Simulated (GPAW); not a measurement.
AlN (P6_3mc), treated twice.

The database entry behind the starting cell differs from later determinations by our own check (inner coordinate u about 0.002 short), so it need not match the best structure at ambient conditions.

```
Al N
1.0
     3.11300    0.00000    0.00000
    -1.55650    2.69594    0.00000
     0.00000    0.00000    4.98100
Al N
2 2
Cartesian
  0.0000 1.7973 0.0000
  1.5565 0.8986 2.4905
  0.0000 1.7973 1.8928
  1.5565 0.8986 4.3833
```

The cell and positions come from the Crystallography Open Database and are kept as given unless a step says otherwise.

The first (GPAW, one-shot HSE06 on LDA, PAW, 6×6×4 mesh, static) moved the gap on the mesh from 4.25 eV to 5.63 eV.

Q: What gap does the second give (GPAW, G0W0 on LDA, PAW, 6×6×4 mesh, 229 bands, screening to 180 eV, Godby-Needs plasmon pole)?

5.84 eV, that is +0.22 eV from the first. The hybrid holds a fixed share of exchange, while G0W0 computes the screening of this system.

These stock PAW sets were not made for GW.

In the G0W0 run levels were corrected at 1 k point alone, so a gap called «on the mesh» is the least over those, and an edge elsewhere would be missed.

Measured cost of this study's runs, whether or not they are used above (GPAW, AlN, 4 atoms, cutoff 600 eV), all on 4 MPI ranks of Intel Xeon Platinum 8488C (Sapphire Rapids), shared host:

| run | level | k-mesh | bands | screening cutoff | frequencies | wall time |
| --- | --- | --- | --- | --- | --- | --- |
| SCF | LDA | 9×9×6 | – | – | – | 7.8 s |
| states at fixed density | LDA | 6×6×4 | 503 | – | – | 18 s |
| G0W0 | LDA | 6×6×4 | 229 | 180 eV | plasmon pole | 4.3 min |
| hybrid levels | HSE06 on LDA | 6×6×4 | – | – | – | 4.2 s |

Each time is that of one step. Some steps read the files of earlier runs, which need not all be listed here.

[Paths, hosts, dates, memory and timing lines, banners, echoed tables and standing remarks are left out of the program output.]

[Logs are printed without paths, hosts, clocks, repeated set-up lines and the standing remarks that a program may print on its own settings, such as how far it seeks lower states.]

[Runs of the session that timed out or met a known fault of the program may be left out.]

[Hosts, paths, dates, database ids (printed as entryN), source tags and the programs' standing remarks are cut or masked in the printed files.]
